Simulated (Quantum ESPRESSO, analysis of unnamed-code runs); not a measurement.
# Ca_C (site 2) in CaC2 (C2/m): configuration coordinates (+1/0) (Quantum ESPRESSO), part 2 of 2

How strongly does a change of charge (+1/0) at Ca_C (site 2) couple to the lattice of CaC2 (C2/m)? Model: a cell of 48 host atoms with 1 C taken out and 1 Ca put in.

Quantum ESPRESSO 7.5; Quantum ESPRESSO plane-wave DFT, PBEsol, GBRV 1.5 PBEsol potentials; two charge states of a defect supercell and the line between their minima.

So far: Set-up; Relaxation at charge +1.

## Step 3: Relaxation at charge 0

Level of this step: Quantum ESPRESSO plane-wave DFT, PBEsol, GBRV 1.5 PBEsol potentials; relaxation of all atoms of a defect supercell at fixed charge in a uniform background (Quantum ESPRESSO).

The state with one electron more starts from the ideal cell with other random displacements.

pw.in

```
&CONTROL
  calculation = 'relax'
  prefix = 'pwscf'
  outdir = './tmp'
  pseudo_dir = './pseudo'
  tprnfor = .true.
  disk_io = 'low'
  nstep = 90
  forc_conv_thr = 0.00047
  etot_conv_thr = 0.0001
/
&SYSTEM
  ibrav = 0
  nat = 48
  ntyp = 2
  ecutwfc = 45
  ecutrho = 360
  nbnd = 155
  occupations = 'smearing'
  smearing = 'fd'
  degauss = 0.00073499
  nosym = .true.
/
&ELECTRONS
  conv_thr = 5d-08
  electron_maxstep = 100
  mixing_beta = 0.5
/
&IONS
  ion_dynamics = 'bfgs'
/
ATOMIC_SPECIES
Ca    40.0780 ca_pbesol_v1.uspp.F.UPF
C     12.0110 c_pbesol_v1.2.uspp.F.UPF
CELL_PARAMETERS angstrom
  -9.2026288085    3.7751227228    7.0216218293
   4.9366657167   -3.7751227228    7.0309342259
   9.2026288085    3.7751227228   -7.0216218293
ATOMIC_POSITIONS angstrom
Ca     2.6633293034    1.8824133159   -1.7248505358
Ca     9.7190396908    1.8805225796   -1.7255700658
[... 1 atom line left out ...]
Ca     4.0380093210   -0.0048437182    5.2956387016
[... 1 atom line left out ...]
Ca     0.5184774415    1.8935811561    5.3089276989
[... 9 atom lines left out ...]
Ca     2.2933000530    1.8730355768    8.7400092212
[... 21 atom lines left out ...]
C      0.9148927883   -0.0083899750    7.4406753155
[... 5 atom lines left out ...]
Ca     1.8830394651   -0.0132375561    6.6257537825
[... 3 atom lines left out ...]
C      1.8780103545    3.7307409487    6.6110460533
K_POINTS gamma
```

The run is started by

```sh
$ OMP_NUM_THREADS=1 mpirun -n 4 pw.x -in pw.in > pw.out
```

The log of the run:

```text
[shortened: banners, details of potentials and solvers, and blank lines are left out]
[banner, memory and clock lines left out]
     gamma-point specific algorithms are used
     one sub-group per band group will be used
     bravais-lattice index     =            0
     lattice parameter (alat)  =      23.0084  a.u.
     unit-cell volume          =    5062.8792 (a.u.)^3
     number of atoms/cell      =           48
     number of atomic types    =            2
     number of electrons       =       294.00
     number of Kohn-Sham states=          155
     kinetic-energy cutoff     =      45.0000  Ry
     charge density cutoff     =     360.0000  Ry
     scf convergence threshold =      5.0E-08
     mixing beta               =       0.5000
     number of iterations used =            8  plain     mixing
     energy convergence thresh.=      1.0E-04
     force convergence thresh. =      4.7E-04
     Exchange-correlation= SLA  PW   PSX  PSC
                           (   1   4  10   8   0   0   0)
     nstep                     =           90
     crystal axes: (cart. coord. in units of alat)
               a(1) = (  -0.755831   0.310059   0.576700 )
               a(2) = (   0.405459  -0.310059   0.577465 )
               a(3) = (   0.755831   0.310059  -0.576700 )
     PseudoPot. # 1 for Ca read from file:
     ca_pbesol_v1.uspp.F.UPF
     Pseudo is Ultrasoft + core correction, Zval = 10.0
[...]
PseudoPot. # 2 for C  read from file:
     c_pbesol_v1.2.uspp.F.UPF
     Pseudo is Ultrasoft + core correction, Zval =  4.0
     atomic species   valence    mass     pseudopotential
[...]
Total force =     0.002174     Total SCF correction =     0.000027
[...]
number of scf cycles    =  53
     number of bfgs steps    =  52
     energy             old  =   -1627.5140260700 Ry
     energy             new  =   -1627.5140281460 Ry
     CASE: energy            _new < energy            _old
     new trust radius        =       0.0011419806 bohr
[...]
ATOMIC_POSITIONS (angstrom)
Ca               2.7495745838        1.8289485603       -1.7268984128
[...]
Self-consistent Calculation
     iteration #  1     ecut=    45.00 Ry     beta= 0.50
     total energy              =   -1627.51403019 Ry
     estimated scf accuracy    <       0.00000113 Ry
     iteration #  2     ecut=    45.00 Ry     beta= 0.50
[...]
total energy              =   -1627.51403043 Ry
     estimated scf accuracy    <          2.2E-09 Ry
     iteration #  7     ecut=    45.00 Ry     beta= 0.50
[...]
k = 0.0000 0.0000 0.0000 ( 12900 PWs)   bands (ev):
   -33.8421 -33.7716 -33.5780 -33.5191 -33.3821 -33.3726 -33.3062 -33.2973
[...]
the Fermi energy is     7.2845 ev
!    total energy              =   -1627.51403043 Ry
     estimated scf accuracy    <          4.3E-10 Ry
[...]
convergence has been achieved in   7 iterations
     Forces acting on atoms (cartesian axes, Ry/au):
     atom    1 type  1   force =    -0.00004536   -0.00014053    0.00008388
[...]
Total force =     0.001406     Total SCF correction =     0.000056
[...]
bfgs converged in  54 scf cycles and  53 bfgs steps
[...]
End of BFGS Geometry Optimization
     Final energy             =   -1627.5140304325 Ry
[...]
ATOMIC_POSITIONS (angstrom)
Ca               2.7495745838        1.8289485603       -1.7268984128
```

Hardware: 4 MPI ranks of INTEL XEON PLATINUM 8581C at 2.30GHz (Emerald Rapids), shared host.

Step by step (22 of 54):

| step | energy less that of the first step (eV) |
| --- | --- |
| 0 | 0.0000 |
| 3 | -9.4876 |
| 5 | -10.4569 |
| 8 | -11.4884 |
| 10 | -11.8092 |
| 13 | -11.9924 |
| 15 | -12.0782 |
| 18 | -12.1608 |
| 20 | -12.2055 |
| 23 | -12.2521 |
| 25 | -12.2706 |
| 28 | -12.2829 |
| 30 | -12.2897 |
| 33 | -12.2938 |
| 35 | -12.2955 |
| 38 | -12.2972 |
| 40 | -12.2984 |
| 43 | -12.2991 |
| 45 | -12.2996 |
| 48 | -12.3000 |
| 50 | -12.3002 |
| 53 | -12.3003 |

The atoms that moved most (Å):

| atom | dx | dy | dz | length |
| --- | --- | --- | --- | --- |
| Ca44 | 0.914 | 0.011 | -0.231 | 0.943 |
| Ca4 | 0.844 | 0.005 | -0.292 | 0.893 |
| C20 | 0.304 | -0.029 | -0.250 | 0.395 |
| C18 | 0.055 | 0.314 | 0.229 | 0.392 |
| C22 | 0.051 | -0.313 | 0.222 | 0.388 |
| C26 | 0.276 | 0.012 | -0.236 | 0.363 |
| Ca2 | -0.219 | 0.079 | 0.172 | 0.289 |
| Ca10 | 0.078 | -0.019 | -0.274 | 0.286 |

Levels next to the filling edge at the end (bands from 1, the run's own zero):

| spin | band | energy (eV) | filled by count |
| --- | --- | --- | --- |
| both | 143 | 4.680 | yes |
| both | 144 | 4.816 | yes |
| both | 145 | 6.793 | yes |
| both | 146 | 6.882 | yes |
| both | 147 | 7.042 | yes |
| both | 148 | 7.523 | no |
| both | 149 | 7.767 | no |
| both | 150 | 7.856 | no |
| both | 151 | 8.000 | no |
| both | 152 | 8.134 | no |

First to last step the energy falls by 12.300 eV; the largest move, 0.94 Å, is that of Ca44.

## Step 4: Single points along the line

The straight line between the two minima reduces the change of structure to one coordinate; points past both ends test how harmonic the wells are.

R(λ) = R₀ + λ (R₁ − R₀), centre of mass held: λ = 0 is the minimum of charge 0, λ = 1 that of charge +1. One of the runs, charge +1 at λ = 0:

pw.in

```
&CONTROL
  calculation = 'scf'
  prefix = 'pwscf'
  outdir = './tmp'
  pseudo_dir = './pseudo'
  tprnfor = .true.
  disk_io = 'low'
/
&SYSTEM
  ibrav = 0
  nat = 48
  ntyp = 2
  ecutwfc = 45
  ecutrho = 360
  nbnd = 155
  occupations = 'smearing'
  smearing = 'fd'
  degauss = 0.00073499
  nspin = 2
  starting_magnetization(1) = 0.05
  starting_magnetization(2) = 0.125
  tot_magnetization = 1
  tot_charge = 1
  nosym = .true.
/
&ELECTRONS
  conv_thr = 5d-08
  electron_maxstep = 100
  mixing_beta = 0.3
  startingpot = 'file'
  startingwfc = 'file'
/
ATOMIC_SPECIES
Ca    40.0780 ca_pbesol_v1.uspp.F.UPF
C     12.0110 c_pbesol_v1.2.uspp.F.UPF
CELL_PARAMETERS angstrom
  -9.2026288085    3.7751227228    7.0216218293
   4.9366657167   -3.7751227228    7.0309342259
   9.2026288085    3.7751227228   -7.0216218293
ATOMIC_POSITIONS angstrom
Ca     2.7495745838    1.8289485603   -1.7268984128
Ca     9.5003512801    1.9593419862   -1.5538644252
[... 3 atom lines left out ...]
Ca     0.2983978141    1.8147987119    5.4681959755
[... 5 atom lines left out ...]
Ca     2.0799922324   -1.8552107866    8.7821545746
[... 3 atom lines left out ...]
Ca     2.0797765109    1.8533984604    8.7810224496
[... 21 atom lines left out ...]
C      0.8308727703   -0.0002137500    7.2507379653
[... 5 atom lines left out ...]
Ca     2.7968369963   -0.0023083623    6.3949927132
[... 3 atom lines left out ...]
C      2.0008174704    3.7755465560    6.5535233661
K_POINTS gamma
```

The log of the run:

```text
[shortened: banners, details of potentials and solvers, and blank lines are left out]
[banner, memory and clock lines left out]
     gamma-point specific algorithms are used
     one sub-group per band group will be used
     bravais-lattice index     =            0
     lattice parameter (alat)  =      23.0084  a.u.
     unit-cell volume          =    5062.8792 (a.u.)^3
     number of atoms/cell      =           48
     number of atomic types    =            2
     number of electrons       =       293.00 (up: 147.00, down: 146.00)
     number of Kohn-Sham states=          155
     kinetic-energy cutoff     =      45.0000  Ry
     charge density cutoff     =     360.0000  Ry
     scf convergence threshold =      5.0E-08
     mixing beta               =       0.3000
     number of iterations used =            8  plain     mixing
     Exchange-correlation= SLA  PW   PSX  PSC
                           (   1   4  10   8   0   0   0)
     crystal axes: (cart. coord. in units of alat)
[...]
total energy              =   -1626.75351138 Ry
     estimated scf accuracy    <      10.71015852 Ry
     total magnetization       =     1.00 Bohr mag/cell
[...]
iteration # 15     ecut=    45.00 Ry     beta= 0.30
[...]
k = 0.0000 0.0000 0.0000 ( 12900 PWs)   bands (ev):
   -33.9115 -33.7315 -33.5139 -33.4583 -33.3964 -33.1707 -33.1610 -33.1198
[...]
k = 0.0000 0.0000 0.0000 ( 12900 PWs)   bands (ev):
   -33.8906 -33.7316 -33.4583 -33.4479 -33.3963 -33.1707 -33.1611 -33.1197
[...]
the spin up/dw Fermi energies are     7.2115    6.6298 ev
!    total energy              =   -1628.02818797 Ry
     estimated scf accuracy    <       0.00000003 Ry
[...]
total magnetization       =     1.00 Bohr mag/cell
     absolute magnetization    =     1.10 Bohr mag/cell
     convergence has been achieved in  15 iterations
     Forces acting on atoms (cartesian axes, Ry/au):
     atom    1 type  1   force =    -0.00032579   -0.00039124    0.00163702
[...]
Total force =     0.064057     Total SCF correction =     0.000188
```

Energies over each state's relaxed minimum (eV):

| λ | Q (amu½ Å) | charge +1 | charge 0 |
| --- | --- | --- | --- |
| -0.4 | -0.578 | 0.2974 | 0.0224 |
| 0 | 0.000 | 0.1507 | 0.0000 |
| 0.5 | 0.723 | 0.0377 | 0.0338 |
| 1 | 1.445 | 0.0000 | 0.1331 |
| 1.4 | 2.023 | 0.0226 | 0.2576 |

## Step 5: Configuration-coordinate diagram

Each curve is fitted by a parabola E = ½ Ω² Q² through its minimum; S = relaxation energy / ħΩ.

ΔQ = 1.445 amu½ Å, ΔR = 0.281 Å, modal mass 26.4 amu.

| state | ħΩ (meV) | relaxation energy (eV) | S | largest miss (meV) |
| --- | --- | --- | --- | --- |
| charge +1 | 24.6 | 0.151 | 6.12 | 1.7 |
| charge 0 | 23.0 | 0.133 | 5.79 | 1.3 |

## Step 6: Summary of results

* ΔQ: 1.45 amu½ Å
* relaxation energy of charge plus 1: 0.15 eV
* relaxation energy of charge 0: 0.13 eV
* Huang–Rhys factor of charge 0: 5.8

**Reading.** The change of charge moves the atoms by ΔQ = 1.45 amu½ Å, and the cell's lattice takes up 0.15 eV (charge +1) and 0.13 eV (charge 0). From the minimum of charge 0 to that of charge +1 the largest moves are 0.06 to 0.09 Å, by 4 Ca and 2 C atoms, 2.7 to 4.0 Å from the defect's centre. These are differences at fixed charge from uncorrected cell energies; ions beyond the cell can't answer, so in an ionic host they are too small. No level is placed here, since that needs the host's edges and a correction. Limits: one start from small random displacements, which can miss a deeper distorted minimum; one cell of 48 atoms at the zone centre, images 7.6 Å apart; that one point can miss the host's band edges, so a level near an edge may be bound by the sampling alone; PBEsol makes the gap too small and tends to spread out bound carriers.

[Logs are printed without paths, hosts, clocks, repeated set-up lines and the standing remarks that a program may print on its own settings, such as how far it seeks lower states.]

[Hosts, paths, dates, database ids (printed as entryN), source tags and the programs' standing remarks are cut or masked in the printed files.]
